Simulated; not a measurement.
# TaN: spin Hall conductivity from Wannier functions

Wanted: a Wannier model of TaN with spin–orbit coupling and its spin Hall conductivity.

Method: PBEsol, plane waves, spinors with spin–orbit coupling; Wannier interpolation on the program's states.

### Step 1. The starting structure

It takes space group P-6m2 (No. 187, hexagonal). The conventional cell has a = 2.938 Å, b = 2.938 Å, c = 2.883 Å, α = 90.00°, β = 90.00°, γ = 120.00°. Ta has 6 N at 2.23 Å nearest. Nearest to N lie 6 Ta at 2.23 Å. Farther neighbours and most contacts between anions are not listed.

Coordinates:

```cif
data_structure
_symmetry_space_group_name_H-M 'P-6m2'
_symmetry_Int_Tables_number 187
_cell_length_a 2.9380
_cell_length_b 2.9380
_cell_length_c 2.8830
_cell_angle_alpha 90.000
_cell_angle_beta 90.000
_cell_angle_gamma 120.000
_cell_volume 21.55
loop_
_atom_site_label
_atom_site_type_symbol
_atom_site_symmetry_multiplicity
_atom_site_Wyckoff_symbol
_atom_site_fract_x
_atom_site_fract_y
_atom_site_fract_z
_atom_site_occupancy
Ta1 Ta 1 b 0.00000 0.00000 0.50000 1
N1 N 1 e 0.66667 0.33333 0.00000 1
```

The cell is taken from the Crystallography Open Database. 

### Step 2. SCF on spinors

Without spin–orbit coupling the spin Hall conductivity of a non-magnetic crystal vanishes, so the run uses two-component states. It also sets the energy scale for the windows of the Wannier step. A path through the zone is solved too, as a test for the model.

Contents of input.yaml:

```yaml
crystal:
  lattice:
    - [2.938, 0.0, 0.0]
    - [-1.469, 2.5443826363, 0.0]
    - [0.0, 0.0, 2.883]
  atoms:
    - { symbol: Ta, position: [0.3333333333, 0.6666666667, 0.5] }
    - { symbol: "N", position: [0.0, 0.0, 0.0] }
kpoints:
  mp_grid: { grid: [8, 8, 7], shift: [0.5, 0.5, 0.5] }
  band_path:
    path:
      - [0.0, 0.0, 0.0]
      - [0.5, 0.0, 0.0]
      - [0.3333333333, 0.3333333333, 0.0]
      - [0.0, 0.0, 0.0]
      - [0.0, 0.0, 0.5]
      - [0.5, 0.0, 0.5]
    npoints: 15
scf:
  occupations: { method: fermi_dirac, width: 0.05 }
  n_extra_bands: 12
  max_iter: 120
hamiltonian:
  xc: pbesol
magnetization:
  noncollinear: true
  spin_orbit: true
output:
  write_bands: true
  eigenvalues: true
checkpoint:
  write: ck
basis:
  ecutrho_ratio: 4
```

Run with:

```
$ dft run input.yaml --threads 2 --pin off --max-ram 5120MiB --backend cpu --events-out ev --progress --plain --runs-dir out
```

Numbers of over 12 decimals in the logs are rounded to 6 here.

The program printed:

```text
Warning: crystal.symmetry: narrowed to the stabiliser of the k-point mesh — unitary ops 12 → 4, anti-unitary 12 → 4; excluded 16 operations that carry a point of the 8×8×7 mesh (shift [0.5, 0.5, 0.5]) off the mesh (the run samples exactly the mesh kpoints.mp_grid names, as under crystal.symmetry.detect: false, and its converged state has the mesh's symmetry, not the crystal's; ε∞, the Born charges and the force const [...]
scf.n_extra_bands = 12 over 18 filled bands (N_el = 18.0): the run solves 30 bands
Engine: dft, aarch64-unknown-linux-gnu
Pseudopotentials: kind: paw_fr
Pseudopotential: Ta, paw_fr, valence charge 13, recommended cutoff 420 eV (normal), Ta.paw#standard-fr
Pseudopotential: N, paw_fr, valence charge 5, recommended cutoff 420 eV (normal), N.paw#standard-fr
Functional definition: PBEsol
  exchange = pbesol_x
  correlation = pbesol_c
non-collinear run that drives no moment, with spin-orbit: no starting moment large enough to seed its density (crystal.atoms[].spin), no starting occupations that ask for one, no magnetisation constraint and no magnetic field, so the semilocal B_xc is pinned to zero
Crystal: 2 atoms, lattice volume = 21.552 Å³
Basis set: ecut = 420 eV, 405 PW (Γ)
Bands: 30, of which v1, the nominal top of the filled ones, is band 18 counted from 1 (17 counted from 0)
Symmetry: 4 space group operations + 4 with time reversal
k-points: 80 of 448 (time reversal used)
Projection manifold: j_resolved (fully-relativistic pseudo-atomic orbitals)
Non-local potential: Ta, projectors of the file, l = 0: 3, l = 1: 4, l = 2: 4, l = 3: 2
Non-local potential: N, projectors of the file, l = 0: 2, l = 1: 4, l = 2: 2
PAW form: soft (Blöchl's): semilocal exchange-correlation on the pseudo side does not see the compensation charge
PAW frozen core: Ta, regenerated for the run's functional, and the local potential with it (the file was generated under x = pbe(κ = 0.804, μ = 0.219515), c = pbe(β = 0.066725))
PAW frozen core: N, regenerated for the run's functional, and the local potential with it (the file was generated under x = pbe(κ = 0.804, μ = 0.219515), c = pbe(β = 0.066725))
PAW one-centre angular grid: Ta, 590 points (default); XC on 64 Gauss nodes
PAW one-centre angular grid: N, 110 points (default); XC on 64 Gauss nodes
Initial density: superposition of atomic densities (chi_scale 0.1, normalization cell, long waves kept (reshape's long-wave potential 0.00 eV rms))
Initial wavefunctions: pseudopotential atomic-orbital guess
Functional: x = pbesol(κ = 0.804, μ = 0.123457), c = pbesol(β = 0.046)
SCF iter   1: F=—  HF=-10209.745959 eV  |F-HF|=—  |Δ(HF+E_count)|=         —  Δρ=4.85e-2  dr2=2.64e-1  dr2_m=0.00e0 (ungated)  ethr=3.10e-3  |M|=0.00e0 ∫|m|=0.00e0 μB  |m|>n=0.0e0 m-floor=0.0e0 τ_xc=0.0e0  β_m=0.30  ⟨swp⟩=5.7  Hψ=11810  notcnv=0  defer=52
preconditioner: auto → none  [insulator: Δε(μ)=0.310 eV  Ē_g=13.263 eV  σ=0.050 eV  W_gap=0.91  n_scr=8 (ndim 8)  ℏωp=25.3 eV  f_vac=0.000  D(μ)=0.02/eV (n_scr^D=0)  ε∞_Penn≈4.6]
SCF iter   2: F=—  HF=-10209.735746 eV  |F-HF|=—  |Δ(HF+E_count)|=   1.02e-2  Δρ=3.38e-2  dr2=1.10e-1  dr2_m=0.00e0 (ungated)  ethr=1.47e-3  |M|=0.00e0 ∫|m|=0.00e0 μB  |m|>n=0.0e0 m-floor=0.0e0 τ_xc=0.0e0  β_m=0.56  ⟨swp⟩=1.0  Hψ=3042  notcnv=0  defer=144
SCF iter   3: F=—  HF=-10209.758290 eV  |F-HF|=—  |Δ(HF+E_count)|=   2.25e-2  Δρ=1.42e-2  dr2=4.97e-2  dr2_m=0.00e0 (ungated)  ethr=6.11e-4  |M|=0.00e0 ∫|m|=0.00e0 μB  |m|>n=0.0e0 m-floor=0.0e0 τ_xc=0.0e0  β_m=0.46  ⟨swp⟩=2.1  Hψ=3315  notcnv=0  defer=326
SCF iter   4: F=—  HF=-10209.747135 eV  |F-HF|=—  |Δ(HF+E_count)|=   1.12e-2  Δρ=2.13e-3  dr2=7.58e-4  dr2_m=0.00e0 (ungated)  ethr=2.76e-4  |M|=0.00e0 ∫|m|=0.00e0 μB  |m|>n=0.0e0 m-floor=0.0e0 τ_xc=0.0e0  β_m=0.55  ⟨swp⟩=2.1  Hψ=3631  notcnv=0  defer=326
SCF iter   5: F=—  HF=-10209.746992 eV  |F-HF|=—  |Δ(HF+E_count)|=   1.43e-4  Δρ=2.28e-4  dr2=7.71e-6  dr2_m=0.00e0 (ungated)  ethr=4.21e-6  |M|=0.00e0 ∫|m|=0.00e0 μB  |m|>n=0.0e0 m-floor=0.0e0 τ_xc=0.0e0  β_m=0.60  ⟨swp⟩=2.2  Hψ=3100  notcnv=0  defer=314
SCF iter   6: F=—  HF=-10209.746993 eV  |F-HF|=—  |Δ(HF+E_count)|=   9.01e-7  Δρ=7.00e-5  dr2=2.53e-7  dr2_m=0.00e0 (ungated)  ethr=4.28e-8  |M|=0.00e0 ∫|m|=0.00e0 μB  |m|>n=0.0e0 m-floor=0.0e0 τ_xc=0.0e0  β_m=0.78  ⟨swp⟩=2.5  Hψ=3367  notcnv=0  defer=314
SCF iter   7: F=-10209.746993 eV  HF=-10209.746993 eV  |F-HF|=3.83e-9  |Δ(HF+E_count)|=   9.44e-8  Δρ=6.45e-6  dr2=5.78e-9  dr2_m=0.00e0 (ungated)  ethr=5.56e-10  |M|=0.00e0 ∫|m|=0.00e0 μB  |m|>n=0.0e0 m-floor=0.0e0 τ_xc=0.0e0  ⟨swp⟩=6.9  Hψ=8673  notcnv=0
SCF 1 converged in 7 iterations: F = -10209.746993 eV  dr2 = 5.78e-9
  greatest PAW one-centre occupation: 1.000 electrons in one spin orbital (limit 2), on the Ta atom at site 0 (counted from 0), in its partial waves of l = 0
NSCF: frozen V_eff on 76 k-points
SCF converged after 7 iterations
Magnetization: |M| = 0.0000 μB,  M = (+0.0000, +0.0000, +0.0000) μB
Absolute magnetization: 0.0000 μB (∫|m|)
  site 0: m = (+0.0000, +0.0000, +0.0000) μB, |m| = 0.0000 μB  (R = 0.92 Å)
  site 1: m = (+0.0000, +0.0000, +0.0000) μB, |m| = 0.0000 μB  (R = 0.92 Å)
Free energy (F): -10209.746993 eV
Harris-Foulkes:  -10209.746993 eV  (|F-HF|=3.83e-9)
Internal energy: -10209.746790 eV  (E = F + TS)
E sigma→0 (E₀):  -10209.746892 eV
Entropy (-TS):   -0.000203 eV (-0.101 meV/atom)
Fermi energy:    20.076308 eV
--- Per-component energies (eV) ---
  E_band       = -57.069512
  E_kinetic    = 498.680991
  E_local      = -604.871591  (includes V_loc(G=0)·N_el)
  E_nonlocal   = 59.130256
  E_hartree    = 202.946945
  E_xc         = -277.565798
  E_vxc        = -281.424572  (∫ρ·V_xc dr)
  E_paw        = -8414.291135  (= ΣΔE_a)
  E_vpaw       = -134.477128  (= ΣTr[D̂ρ^β])
  E_aug_tail   = 0.000189  (compensation charges beyond the density's cutoff)
  E_ewald      = -1674.023123
  E_core_change = 0.246475  (= ΣΔE_core)
  E_smearing   = -0.000203  (= −TS)
  E_closure    = -0.000000  (closes the sum)
  Σ components = -10209.746993   (vs F -10209.746993, Δ=0.00e0)
--- Band table (eV; the first three rows and the last of 80) ---
  k-point 0: bands = [... 14 lower, 15.6893, 15.8017, 17.2779, 17.2917, 22.5817, 22.7489, 22.9576, 23.0653, ... 8 higher]
  k-point 1: bands = [... 14 lower, 15.8529, 15.9356, 18.7204, 18.8098, 21.0413, 21.3933, 21.4942, 21.7326, ... 8 higher]
  k-point 2: bands = [... 14 lower, 16.0094, 16.0761, 19.2351, 19.4811, 20.4008, 20.6054, 22.1353, 22.1919, ... 8 higher]
  k-point 79: bands = [... 14 lower, 14.4340, 14.4340, 19.4800, 19.4800, 24.0582, 24.0582, 25.1038, 25.1038, ... 8 higher]
```

Run time: 7.1 s. Hardware: 2 threads of Arm Neoverse V2, shared host; peak memory 0.41 GiB.

Numbers from this step:

| Property | Result |
| --- | --- |
| Fermi energy | 20.08 eV |

Electronic bands along the path, in eV, zero at the Fermi level; # counts the bands kept:

```csv
point,#5,#6,#7,#8,#9,#10,#11,#12
Γ,-4.22,-4.22,-2.93,-2.93,2.20,2.20,3.36,3.36
0.47 of the way,-3.86,-3.86,-3.18,-3.18,2.16,2.16,3.50,3.50
M,-3.52,-3.52,-3.16,-3.16,3.00,3.00,3.98,3.98
0.47 of the way,-4.90,-4.53,-1.84,-1.71,1.73,1.95,3.01,3.16
K,-5.20,-5.13,-0.01,0.30,0.81,1.14,1.57,1.70
0.47 of the way,-4.26,-3.94,-2.51,-2.44,1.46,1.48,2.58,2.83
Γ,-4.22,-4.22,-2.93,-2.93,2.20,2.20,3.36,3.36
0.47 of the way,-4.15,-4.15,-0.62,-0.62,0.62,1.05,1.05,1.10
A,-3.71,-3.71,-0.35,-0.35,0.18,0.18,2.37,2.37
0.47 of the way,-4.78,-4.78,-1.63,-1.63,1.75,1.75,3.10,3.10
L,-5.70,-5.70,-0.39,-0.39,4.09,4.09,5.39,5.39
```

The run, held to time reversal, converged; its Fermi energy lies at 20.08 eV on this program's zero.

### Step 3. Overlaps and projections

Hall sums need up to millions of k-points, far too many to solve directly. Wannier functions carry the Hamiltonian from a coarse mesh to any point. States in the frozen window are kept exactly on the mesh, and the wide outer window gives the s and p orbitals states to project on.

Trial orbitals: Ta 6s, Ta 5d, N 2s and N 2p (20 spinor functions). The windows are counted from the Fermi energy of the run before: outer to 17.3 eV above it, frozen to 3.0 eV.

input.yaml, the sections that differ from step 2:

```yaml
kpoints:
  mp_grid: { grid: [8, 8, 7], shift: [0.5, 0.5, 0.5] }
checkpoint:
  read: ck
output:
  wannier:
    kmesh: [5, 5, 5]
    projections:
      - { species: Ta, l: s, shell: 6 }
      - { species: Ta, l: d, shell: 5 }
      - { species: "N", l: s, shell: 2 }
      - { species: "N", l: p, shell: 2 }
    seedname: w
    disentanglement: { window: [2.21, 37.42], frozen_window: [2.21, 23.08] }
# crystal, scf, hamiltonian, magnetization, basis: as in step 2
```

The program printed:

```text
Error: inconsistent input (output.wannier, hamiltonian.pseudopotentials): output.wannier: this run holds 8 of the 24 operations that detection took (kpoints.mp_grid). On PAW files bands that the crystal's symmetry makes degenerate can then part by more than the end of the set can be checked for, and the set is refused — give kpoints.mp_grid no shift and equal divisions along equivalent axes; or set crystal.symmetry: { detect: false, analysis: as_solved } (a key that needs symmetry detection or time reversal refuses this as the deck is read), under which the count is checked by the level width alone
```

Run time: 0.28 s. Hardware: 2 threads; peak memory 0.11 GiB.

The run ended with an error.

The program's message: “Error: inconsistent input (output.wannier, hamiltonian.pseudopotentials): output.wannier: this run holds 8 of the 24 operations that detection took (kpoints.mp_grid). On PAW files bands that the cryst …”

The step ended without the program's own results. The step is repeated with the windows moved.

### Step 4. Overlaps and projections

The Wannier step is made anew for this run.

Trial orbitals: Ta 6s, Ta 5d, N 2s and N 2p (20 spinor functions). The windows are counted from the Fermi energy of the run before: outer to 20.4 eV above it, frozen to 2.6 eV.

input.yaml: that of step 3 with these lines changed.

```diff
@@ -32,2 +32,2 @@
     seedname: w
-    disentanglement: { window: [2.21, 37.42], frozen_window: [2.21, 23.08] }
+    disentanglement: { window: [2.21, 40.52], frozen_window: [2.21, 22.68] }
```

The program printed:

```text
Error: inconsistent input (output.wannier, hamiltonian.pseudopotentials): output.wannier: this run holds 8 of the 24 operations that detection took (kpoints.mp_grid). On PAW files bands that the crystal's symmetry makes degenerate can then part by more than the end of the set can be checked for, and the set is refused — give kpoints.mp_grid no shift and equal divisions along equivalent axes; or set crystal.symmetry: { detect: false, analysis: as_solved } (a key that needs symmetry detection or time reversal refuses this as the deck is read), under which the count is checked by the level width alone
```

The job ended after 0.28 s (2 threads; peak memory 0.11 GiB).

The run ended with an error.

The program's message: “Error: inconsistent input (output.wannier, hamiltonian.pseudopotentials): output.wannier: this run holds 8 of the 24 operations that detection took (kpoints.mp_grid). On PAW files bands that the cryst …”

The step ended without the program's own results.

### Step 5. Outcome

```
Hall conductivities : none obtained
```

What this shows: No Hall value is taken from this chain: it ended before the sums over the zone.

[Logs and program files are shortened in this print: banners, set-up blocks, solver, clock and traceback lines can be left out without a mark of their own.]

[Logs are printed without paths, hosts, clocks, repeated set-up lines and the standing remarks that a program may print on its own settings, such as how far it seeks lower states.]

[Hosts, paths, dates, database ids (printed as entryN), source tags and the programs' standing remarks are cut or masked in the printed files.]

[Where a cell is said to come from a database of computed structures, the database is the Materials Project.]

[Lattice constants of own cells that a recipe calls measured were typed without a cited source.]
